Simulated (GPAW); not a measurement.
The O K edge of atom 3 in KBiO3 (Pm-3m), with 2 Bi at 2.14 Å (linear, site symmetry 4/mmm), was computed in 3 ways: excited-electron core hole (neutral cell), half core hole and no core hole. Program and functional: GPAW, LDA, without spin-orbit coupling, Gaussian full width 0.9 eV up to 4 eV, rising linearly to 3.5 eV at 25 eV; cells of 5 and 10 atoms (the run without a hole in the smaller).

Each run is counted from its own lowest empty level or Fermi level and scaled to a mean of 1 over its first 20 eV.

```tsv
E (eV)	run 1	run 2	run 3
-2.0	0.00	0.00	0.00
-1.4	0.00	0.00	0.00
-0.8	0.00	0.06	0.03
-0.2	0.07	0.64	0.21
0.4	0.58	0.96	0.23
1.0	1.38	0.76	1.02
1.6	1.00	0.87	1.60
2.2	1.07	0.55	1.03
2.8	0.67	0.27	1.09
3.4	0.31	0.05	0.33
4.0	0.07	0.06	0.05
4.6	0.04	0.23	0.02
5.2	0.16	0.90	0.13
5.8	0.60	2.12	0.56
6.4	1.44	2.64	1.28
7.0	2.08	2.24	1.59
7.6	2.15	2.38	1.68
8.2	2.24	2.42	2.12
8.8	2.52	1.90	2.64
9.4	2.35	1.51	2.64
10.0	1.87	1.34	2.14
10.6	1.57	1.10	1.79
11.2	1.35	0.92	1.49
11.8	1.11	0.85	1.19
12.4	0.96	0.73	1.03
13.0	0.87	0.51	0.91
13.6	0.70	0.31	0.71
14.2	0.47	0.24	0.47
14.8	0.31	0.30	0.32
15.4	0.28	0.43	0.29
16.0	0.35	0.58	0.35
16.6	0.46	0.74	0.45
17.2	0.59	0.89	0.57
17.8	0.73	1.03	0.69
18.4	0.86	1.11	0.81
19.0	0.96	1.10	0.90
19.6	1.01	0.98	0.94
20.2	0.96	0.81	0.90
20.8	0.84	0.66	0.79
21.4	0.70	0.59	0.66
22.0	0.60	0.59	0.56
22.6	0.56	0.63	0.52
23.2	0.56	0.68	0.52
23.8	0.58	0.76	0.53
24.4	0.62	0.87	0.56
25.0	0.68	1.01	0.60
25.6	0.77	1.18	0.66
26.2	0.89	1.33	0.74
26.8	1.02	1.44	0.84
27.4	1.14	1.49	0.93
28.0	1.23	1.50	1.02
28.6	1.29	1.46	1.09
29.2	1.32	1.41	1.14
29.8	1.32	1.35	1.17
30.4	1.31	1.28	1.18
31.0	1.28	1.21	1.19
31.6	1.23	1.15	1.17
```

Q: Which run is which?

Run 1: half core hole (area from −2 to 6 eV 3.5, main maxima 1.0 eV (1.38), 2.2 eV (1.07), 8.9 eV (2.54) and 19.6 eV (1.01)). Run 2: excited-electron core hole (neutral cell) (area from −2 to 6 eV 4.3, main maxima 0.2 eV (0.99), 6.3 eV (2.65), 8.0 eV (2.49) and 18.6 eV (1.12)). Run 3: no core hole (area from −2 to 6 eV 3.7, main maxima 1.4 eV (1.70), 2.6 eV (1.24), 9.1 eV (2.73) and 19.6 eV (0.94)). With each curve scaled to its own mean, the area from −2 to 6 eV with the hole is 4.3 against 3.7, and the centre of weight from −1 to 20 eV moves by -0.1 eV (first and strongest maxima below 20 eV: 1.4 eV (1.70), 2.6 eV (1.24) and 9.1 eV (2.73) without the hole, 0.2 eV (0.99), 6.3 eV (2.65), 8.0 eV (2.49) and 18.6 eV (1.12) with it); the shape changes all the same, by 49 % r.m.s.

Measured cost of this study's runs, whether or not they are used above (GPAW, LDA, KBiO3, cutoff 500 eV), all on 2 MPI ranks of Arm Neoverse V1, shared host:

| run | atoms | k-mesh | spectrum's k-mesh | empty bands | core hole | wall time |
| --- | --- | --- | --- | --- | --- | --- |
| SCF | 5 | 6×6×6 | – | – | – | 27 s |
| core-level spectrum | 5 | 8×8×8 | 5×5×5 | 50 | – | 66 s |
| core-level spectrum | 10 | 4×4×4 | 5×5×5 | 96 | XCH | 4 min |
| core-level spectrum | 10 | 4×4×4 | 5×5×5 | 96 | HCH | 3.9 min |

[Banner, clock and machine lines of the logs are left out without a mark of their own.]

[Logs are printed without paths, hosts, clocks, repeated set-up lines and the standing remarks that a program may print on its own settings, such as how far it seeks lower states.]

[Hosts, paths, dates, database ids (printed as entryN), source tags and the programs' standing remarks are cut or masked in the printed files.]

[Lists of maxima count a maximum above −3 eV only where it reaches 4 % of the highest in the window and stands out from its surroundings by 2 % of it (1.5 % where it reaches 55 %); shoulders and weaker maxima are passed over, and of the rest the first, up to two pre-edge ones and the few strongest are named.]
